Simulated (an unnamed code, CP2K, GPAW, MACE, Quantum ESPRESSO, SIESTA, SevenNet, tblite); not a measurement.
# Amorphous Zn12Cd27Se39 (78 atoms) in SIESTA

How do the settings of SIESTA change the result for amorphous Zn12Cd27Se39 (78 atoms)? A plane-wave run serves as the yardstick.

Method: the method is named at each step, in SIESTA 5.4.2.

### 1. The starting structure

The cell holds 78 atoms: 12 Zn, 27 Cd and 39 Se. Cell: a = 12.774 Å, b = 12.774 Å, c = 12.774 Å, α = 90.0°, β = 90.0°, γ = 90.0°. 78 atoms (12 Zn, 27 Cd, 39 Se) placed at random at 5.5 g/cm³, melted at 2500 K for 10 ps at fixed volume with the Stillinger-Weber II-VI potential (Zhou et al., Phys. Rev. B 88, 085309 (2013)). Quenched from 2500 K to 100 K at 50 K/ps and fixed volume, held 5 ps. Then every atom was moved at random, 0.02 Å r.m.s. a Cartesian component.

The yardstick, on the same geometry:

- method: Kohn-Sham DFT, PBE, SSSP efficiency 1.3.0 pseudopotentials, plane waves (Quantum ESPRESSO 7.5); sssp-pbe-1.3.0-efficiency, cutoffs 45/360 Ry, Γ point
- r.m.s. force component: 0.4128 eV/Å
- longest force: 1.662 eV/Å
- pressure: 0.6703 GPa
- time: 28 min on 1 thread of Arm Neoverse V2, shared host
- CPU time: 28 min

### 2. PBE, DZP, shift 0.01 Ry, mesh 500 Ry

Method: Kohn-Sham DFT, PBE, PseudoDojo 0.4.1 norm-conserving pseudopotentials (converted to PSML), numerical atomic orbitals (DZP), diagonalisation.

The .psml files are PseudoDojo norm-conserving potentials that we converted to this format, checked against plane waves on the same files for H, C, O, Si, Ge and Ca alone.

input.fdf reads:

```
SystemLabel cell
NumberOfAtoms 78
NumberOfSpecies 3
%block ChemicalSpeciesLabel
  1 30 Zn
  2 48 Cd
  3 34 Se
%endblock ChemicalSpeciesLabel
LatticeConstant 1.0 Ang
%block LatticeVectors
  12.77450 0.00000 0.00000
  0.00000 12.77450 0.00000
  0.00000 0.00000 12.77450
%endblock LatticeVectors
PAO.BasisSize DZP
PAO.EnergyShift 0.01 Ry
XC.Functional GGA
XC.Authors PBE
MeshCutoff 500 Ry
%block kgrid_Monkhorst_Pack
  1 0 0 0.0
  0 1 0 0.0
  0 0 1 0.0
%endblock kgrid_Monkhorst_Pack
SolutionMethod diagon
OccupationFunction FD
ElectronicTemperature 580 K
SCF.Mixer.Method Pulay
SCF.Mixer.Weight 0.15
SCF.Mixer.History 8
SCF.Mix Hamiltonian
MaxSCFIterations 300
SCF.DM.Tolerance 1e-04
SCF.H.Tolerance 1.0e-3 eV
WriteForces T
Write.HirshfeldPop T
Write.VoronoiPop T
Write.DM F
Write.H F
XML.Write F
AtomicCoordinatesFormat Fractional
%block AtomicCoordinatesAndAtomicSpecies
  0.70639 0.74669 0.35816 1
  0.53604 0.34875 0.87578 1
  0.76131 0.10277 0.79403 1
  0.54172 0.06218 0.29426 1
  0.19438 0.44026 0.63789 1
  0.01165 0.30381 0.89261 1
  0.80935 0.03990 0.43292 1
  0.50937 0.04361 0.97510 1
  0.45821 0.81853 0.18836 1
  0.39987 0.29234 0.14898 1
  0.20978 0.46108 0.30590 1
  0.01923 0.97093 0.87214 1
  0.54850 0.42573 0.36719 2
  0.52539 0.71324 0.88452 2
  0.75360 0.89381 0.08432 2
  0.32279 0.18527 0.45112 2
  0.78128 0.79591 0.75040 2
  0.86213 0.52140 0.52816 2
  0.73512 0.24410 0.08184 2
  0.19953 0.08704 0.14399 2
  0.37181 0.70893 0.44088 2
  0.26799 0.19210 0.84918 2
  0.41005 0.62369 0.14275 2
  0.53575 0.92158 0.58135 2
  0.62059 0.55699 0.11766 2
  0.11534 0.98299 0.35074 2
  0.24056 0.70989 0.71609 2
  0.01483 0.25706 0.29053 2
  0.06051 0.15563 0.62410 2
  0.79418 0.50541 0.83213 2
  0.62085 0.24709 0.58723 2
  0.13755 0.74786 0.21923 2
  0.03349 0.64092 0.82017 2
  0.92183 0.52848 0.14780 2
  0.25976 0.85983 0.96433 2
  0.01367 0.82066 0.54714 2
  0.24968 0.50823 0.96847 2
  0.29034 0.92834 0.66807 2
  0.56660 0.56759 0.63252 2
  0.77670 0.69374 0.17103 3
  0.86395 0.85347 0.40525 3
  0.30946 0.96949 0.45650 3
  0.27491 0.87919 0.15598 3
  0.36965 0.33349 0.96555 3
  0.54216 0.86130 0.36454 3
  0.59239 0.76216 0.70436 3
  0.34609 0.57774 0.60590 3
  0.55557 0.86521 0.03038 3
  0.73360 0.04729 0.23852 3
  0.25417 0.26291 0.64624 3
  0.77468 0.38953 0.66225 3
  0.90622 0.43122 0.32280 3
  0.92262 0.67887 0.65563 3
  0.93972 0.14445 0.14067 3
  0.13131 0.55028 0.14873 3
  0.43843 0.10521 0.14391 3
[... 18 atom lines left out ...]
  0.61640 0.52426 0.91214 3
  0.16226 0.73058 0.42365 3
  0.97837 0.88726 0.18145 3
  0.05822 0.80491 0.95837 3
%endblock AtomicCoordinatesAndAtomicSpecies
```

Command:

```console
$ OMP_NUM_THREADS=1 mpirun -np 2 siesta < input.fdf > output.txt
```

The log of the run:

```text
Version         : 5.4.2
reinit: System Name:
reinit: System Label: cell
initatom: Reading input for the pseudopotentials and atomic orbitals ----------
Species number:   1 Atomic number:   30 Label: Zn
Species number:   2 Atomic number:   48 Label: Cd
Species number:   3 Atomic number:   34 Label: Se
Ground state valence configuration (from tables):   4s02  4p00  3d10  4f00
Ground state valence configuration (from tables):   5s02  5p00  4d10  4f00
Ground state valence configuration (from tables):   4s02  4p04  4d00  4f00
---- Processing specs for species: Zn
GGA--PBE XC_GGA_X_PBE--XC_GGA_C_PBE pb
Semicore shell(s) with  8 electrons included in the valence for Zn
---- Processing specs for species: Cd
GGA--PBE XC_GGA_X_PBE--XC_GGA_C_PBE pb
Semicore shell(s) with  8 electrons included in the valence for Cd
---- Processing specs for species: Se
GGA--PBE XC_GGA_X_PBE--XC_GGA_C_PBE pb
Semicore shell(s) with 10 electrons included in the valence for Se
Semicore shell(s): 3s 3p
Fallback to non-perturbative polarization scheme for Zn
Please see the manual if this is not desired in principle
Semicore shell(s): 4s 4p
Fallback to non-perturbative polarization scheme for Cd
Please see the manual if this is not desired in principle
Semicore shell(s): 3d
Fallback to non-perturbative polarization scheme for Se
Please see the manual if this is not desired in principle
Zn pseudopotential only contains V_ls up to l=2 -- lmxkb reset.
Cd pseudopotential only contains V_ls up to l=2 -- lmxkb reset.
Se pseudopotential only contains V_ls up to l=2 -- lmxkb reset.
Using PAO.SplitTailNorm
%block ChemicalSpeciesLabel
    1   30 Zn                      # Species index, atomic number, species label
    2   48 Cd                      # Species index, atomic number, species label
    3   34 Se                      # Species index, atomic number, species label
%endblock ChemicalSpeciesLabel
%block PAO.Basis                 # Define Basis set
Zn                    5                    # Species label, number of l-shells
 n=3   0   1                         # n, l, Nzeta
   2.063
   1.000
 n=4   0   2                         # n, l, Nzeta
   5.524      3.917
   1.000      1.000
 n=3   1   1                         # n, l, Nzeta
   2.281
[...]
3.525      2.132
[...]
Cd                    5                    # Species label, number of l-shells
[...]
Se                    4                    # Species label, number of l-shells
[...]
5.831      4.139
   1.000      1.000
 n=3   2   1                         # n, l, Nzeta
[...]
n=4   2   1                         # n, l, Nzeta
   5.831
   1.000
%endblock PAO.Basis
coor:   Atomic-coordinates input format  =     Fractional
siesta: System type = bulk
initatomlists: Number of atoms, orbitals, and projectors:     78  1443  1404
siesta: ******************** Simulation parameters ****************************
Total number of electrons:  1404.000000
Total ionic charge:  1404.000000
 Kpoints in:            1 . Kpoints trimmed:            1
siesta: k-grid: Number of k-points = 1
siesta: k-points from Monkhorst-Pack grid
siesta: k-cutoff (effective) =     6.387 Ang
siesta: k-point supercell and displacements
siesta: k-grid:     1     0     0      0.000
siesta: k-grid:     0     1     0      0.000
siesta: k-grid:     0     0     1      0.000
                     ====================================
                        Single-point calculation
                     ====================================
outcell: Unit cell vectors (Ang):
       12.774500    0.000000    0.000000
        0.000000   12.774500    0.000000
        0.000000    0.000000   12.774500
outcell: Cell vector modules (Ang)   :   12.774500   12.774500   12.774500
outcell: Cell angles (23,13,12) (deg):     90.0000     90.0000     90.0000
outcell: Cell volume (Ang**3)        :   2084.6432
Gamma-point calculation with multiply-connected orbital pairs
Gamma-point calculation with multiply-connected orbital pairs
Folding of H and S implicitly performed
Folding of H and S implicitly performed
new_DM -- step:     1
Initializing Density Matrix...
Attempting to read DM from file... Failed...
DM filled with atomic data:
InitMesh: MESH = 180 x 180 x 180 = 5832000
InitMesh: Mesh cutoff (required, used) =   500.000   548.731 Ry
stepf: Fermi-Dirac step function
        iscf     Eharris(eV)        E_KS(eV)     FreeEng(eV)     dDmax    Ef(eV) dHmax(eV)
   scf:    1  -322369.628382  -324544.817561  -324545.645604  1.253526 -0.735020 84.690884
   scf:    2  -325563.904964  -325536.097971  -325536.164735  1.317647 -2.196142 22.466292
   scf:    3  -325601.680954  -325604.980448  -325605.100532  0.869693 -2.501929 11.716655
[...]
scf:   21  -325638.668528  -325638.668506  -325638.909974  0.000133 -2.933388  0.002541
   scf:   22  -325638.668516  -325638.668511  -325638.909974  0.000096 -2.933399  0.000679
SCF Convergence by DM+H criterion
max |DM_out - DM_in|         :     0.0000956795
max |H_out - H_in|      (eV) :     0.0006785620
SCF cycle converged after 22 iterations
Using DM_out to compute the final energy and forces
siesta: E_KS(eV) =          -325638.6685
siesta: E_KS - E_eggbox =   -325638.6685
siesta: Atomic forces (eV/Ang):
     1    0.220779   -0.149308   -0.449857
     2    0.230304    0.166294   -0.433995
     3   -0.067204   -0.095441    0.122016
[...]
77    0.671922   -0.276463    0.340252
    78   -0.057905   -0.816161    0.031697
----------------------------------------
   Tot    0.015556   -0.015415   -0.000170
----------------------------------------
   Max    1.632229
   Res    0.466222    sqrt( Sum f_i^2 / 3N )
----------------------------------------
   Max    1.632229    constrained
Stress tensor Voigt[x,y,z,yz,xz,xy] (kbar):       -3.64        0.66       -3.89        5.42       -1.88        4.12
(Free)E + p*V (eV/cell)  -325635.9278
Target enthalpy (eV/cell)  -325638.9100
siesta: Program's energy decomposition (eV):
siesta: Ebs     =    -52136.144778
siesta: Eions   =    398331.704845
siesta: Ena     =     32165.050728
siesta: Ekin    =    159119.402418
siesta: Enl     =    -69243.322011
siesta: DEna    =      1455.705784
siesta: DUscf   =        75.459692
siesta: Ex      =    -48219.206968
siesta: Ec      =     -2660.053309
siesta: Exc     =    -50879.260277
siesta: Eharris =   -325638.668516
siesta: Etot    =   -325638.668511
siesta: FreeEng =   -325638.909974
siesta: Final energy (eV):
siesta:  Band Struct. =  -52136.144778
siesta:       Kinetic =  159119.402418
siesta:       Hartree =  117610.260988
siesta:         Exch. =  -48219.206968
siesta:         Corr. =   -2660.053309
siesta:   Exch.-corr. =  -50879.260277
siesta:  Ion-electron = -404609.588184
siesta:       Ion-ion = -146879.483456
siesta:         Total = -325638.668511
siesta:         Fermi =      -2.933399
siesta: Stress tensor (static) (eV/Ang**3):
siesta:    -0.002272    0.002574   -0.001171
siesta:     0.002574    0.000411    0.003382
siesta:    -0.001171    0.003382   -0.002430
siesta: Cell volume =       2084.643193 Ang**3
siesta: Pressure (static):
siesta:                Solid            Molecule  Units
siesta:           0.00001558          0.00003271  Ry/Bohr**3
siesta:           0.00143053          0.00300297  eV/Ang**3
siesta:           2.29196579          4.81128091  kBar
    Orbital volume contribution        =          39.408474 eV
    (Free)E + p_basis*V_orbitals       =     -325599.501500 eV
    (Free)Eharris+ p_basis*V_orbitals  =     -325599.501505 eV
Hirshfeld Atomic Populations:
Atom #   charge [q] valence [e]  Species
     1     0.610075   19.389925  Zn
     2     0.630743   19.369257  Zn
     3     0.617116   19.382884  Zn
[...]
13     0.333413   19.666587  Cd
    14     0.305611   19.694389  Cd
    15     0.343591   19.656409  Cd
[...]
40    -0.393361   16.393361  Se
    41    -0.446436   16.446436  Se
    42    -0.360761   16.360761  Se
[...]
--------------------
 Total    -0.000061
Voronoi Atomic Populations:
Atom #   charge [q] valence [e]  Species
[...]
11     0.534929   19.465071  Zn
    12     0.540093   19.459907  Zn
[...]
38     0.261128   19.738872  Cd
    39     0.350542   19.649458  Cd
[...]
77    -0.238409   16.238409  Se
    78    -0.389722   16.389722  Se
--------------------
 Total    -0.000061
```

Banners, paths, timers and routine set-up lines are dropped from the logs unmarked, and long logs keep their key lines alone; longer cuts are marked.

Against the reference:

```
r.m.s. force component                  : 0.4662 eV/Å
r.m.s. difference of force components   : 114.9 meV/Å
longest difference of force vectors     : 359.8 meV/Å
force difference over r.m.s. force      : 27.84 %
slope of forces against the reference's : 1.099
correlation of force components         : 0.9731
pressure                                : 0.2292 GPa
pressure difference                     : -0.4411 GPa
```

This run lies far from the reference in forces at the same functional. Basis and potentials both differ; the latter hold 1404 valence electrons against the reference's 798.

Length of the force difference by element (eV/Å):

```
element  atoms  mean  most
     Cd     27  0.13  0.29
     Se     39  0.21  0.36
     Zn     12  0.18  0.30
```

The surroundings of Cd25, picked at random, nearest first, numbered as they follow in the input and with coordinates relative to it.

```
atom      x      y      z  distance (Å)  bonds  Hirshfeld charge (e)     Fx     Fy  Fz (eV/Å)
Cd25   0.00   0.00   0.00          0.00      3                  0.23   0.67   1.30      -0.09
Se68  -0.40  -2.40   0.64          2.52      4                 -0.39  -0.48  -0.54       0.56
Se75  -0.05  -0.42  -2.63          2.66      4                 -0.39  -0.72   0.64       0.13
Se40   1.99   1.75   0.68          2.74      4                 -0.39  -0.34  -0.38      -0.03
Cd23  -2.69   0.85   0.32          2.84      1                  0.07  -0.11   0.19      -0.54
Cd13  -0.92  -1.68   3.19          3.72      4                  0.33   0.36  -0.30      -0.08
Cd14  -1.22   2.00  -2.98          3.79      4                  0.31   0.29  -0.02       0.92
Cd34   3.85  -0.36   0.39          3.88      4                  0.32  -0.22   0.32      -0.14
 Zn9  -2.07   3.34   0.90          4.03      3                  0.58   0.06   0.16       0.05
```

Forces lie 28 % from the reference's.

### 3. PBE, SZP, shift 0.01 Ry, mesh 500 Ry

Method: Kohn-Sham DFT, PBE, PseudoDojo 0.4.1 norm-conserving pseudopotentials (converted to PSML), numerical atomic orbitals (SZP), diagonalisation.

Edit input.fdf of step 2 so:

```diff
@@ -14,3 +14,3 @@
 %endblock LatticeVectors
-PAO.BasisSize DZP
+PAO.BasisSize SZP
 PAO.EnergyShift 0.01 Ry
```

The log of the run:

```text
Version         : 5.4.2
reinit: System Name:
reinit: System Label: cell
initatom: Reading input for the pseudopotentials and atomic orbitals ----------
Species number:   1 Atomic number:   30 Label: Zn
Species number:   2 Atomic number:   48 Label: Cd
Species number:   3 Atomic number:   34 Label: Se
Ground state valence configuration (from tables):   4s02  4p00  3d10  4f00
Ground state valence configuration (from tables):   5s02  5p00  4d10  4f00
Ground state valence configuration (from tables):   4s02  4p04  4d00  4f00
---- Processing specs for species: Zn
GGA--PBE XC_GGA_X_PBE--XC_GGA_C_PBE pb
Semicore shell(s) with  8 electrons included in the valence for Zn
---- Processing specs for species: Cd
GGA--PBE XC_GGA_X_PBE--XC_GGA_C_PBE pb
[... lines left out ...]
Total number of electrons:  1404.000000
[... lines left out ...]
stepf: Fermi-Dirac step function
        iscf     Eharris(eV)        E_KS(eV)     FreeEng(eV)     dDmax    Ef(eV) dHmax(eV)
[... lines left out ...]
SCF Convergence by DM+H criterion
[... lines left out ...]
SCF cycle converged after 20 iterations
[... lines left out ...]
   Max    1.760705
[... lines left out ...]
   Max    1.760705    constrained
Stress tensor Voigt[x,y,z,yz,xz,xy] (kbar):        6.20       11.00        5.48        5.53       -2.58        4.77
[... lines left out ...]
siesta: FreeEng =   -325618.661160
siesta: Final energy (eV):
siesta:  Band Struct. =  -52073.481060
siesta:       Kinetic =  159013.153640
siesta:       Hartree =  117651.684320
siesta:         Exch. =  -48222.954444
siesta:         Corr. =   -2658.555882
siesta:   Exch.-corr. =  -50881.510327
siesta:  Ion-electron = -404522.256137
siesta:       Ion-ion = -146879.483456
siesta:         Total = -325618.411959
siesta:         Fermi =      -2.725271
siesta: Stress tensor (static) (eV/Ang**3):
siesta:     0.003872    0.002979   -0.001611
siesta:     0.002979    0.006864    0.003451
siesta:    -0.001611    0.003451    0.003422
siesta: Cell volume =       2084.643193 Ang**3
siesta: Pressure (static):
siesta:                Solid            Molecule  Units
siesta:          -0.00005140         -0.00003010  Ry/Bohr**3
siesta:          -0.00471918         -0.00276330  eV/Ang**3
siesta:          -7.56095408         -4.42728899  kBar
    Orbital volume contribution        =          32.945391 eV
    (Free)E + p_basis*V_orbitals       =     -325585.715770 eV
    (Free)Eharris+ p_basis*V_orbitals  =     -325585.715772 eV
Hirshfeld Atomic Populations:
Atom #   charge [q] valence [e]  Species
     1     0.655627   19.344373  Zn
     2     0.666042   19.333958  Zn
     3     0.658397   19.341603  Zn
[...]
13     0.343047   19.656953  Cd
    14     0.314094   19.685906  Cd
    15     0.350247   19.649753  Cd
[...]
40    -0.408654   16.408654  Se
    41    -0.465359   16.465359  Se
    42    -0.378421   16.378421  Se
[...]
--------------------
 Total    -0.000030
Voronoi Atomic Populations:
Atom #   charge [q] valence [e]  Species
[...]
11     0.601116   19.398884  Zn
    12     0.610629   19.389371  Zn
[...]
38     0.253204   19.746796  Cd
    39     0.365176   19.634824  Cd
[...]
77    -0.256818   16.256818  Se
    78    -0.406286   16.406286  Se
--------------------
 Total    -0.000030
```

Numbers from this run, and their distance from the reference:

```yaml
r_m_s_force_component: 0.5011 eV/Å
r_m_s_difference_of_force_components: 133.2 meV/Å
longest_difference_of_force_vectors: 473.2 meV/Å
force_difference_over_r_m_s_force: 32.28 %
slope_of_forces_against_the_reference_s: 1.185
correlation_of_force_components: 0.976
pressure: -0.7561 GPa
pressure_difference: -1.426 GPa
```

This is a coarse setting, run to see what it loses.

Against the first run (28 %), the force difference from the reference is 32 %, with 1053 basis functions against 1443: the smaller basis costs accuracy.

(Part 1 of 2 ends here.)

[Also dropped from logs without a mark: logging warnings of Python, and SIESTA's first energy breakdown and zero terms.]

[Logs are printed without paths, hosts, clocks, repeated set-up lines and the standing remarks that a program may print on its own settings, such as how far it seeks lower states.]

[Hosts, paths, dates, database ids (printed as entryN), source tags and the programs' standing remarks are cut or masked in the printed files.]
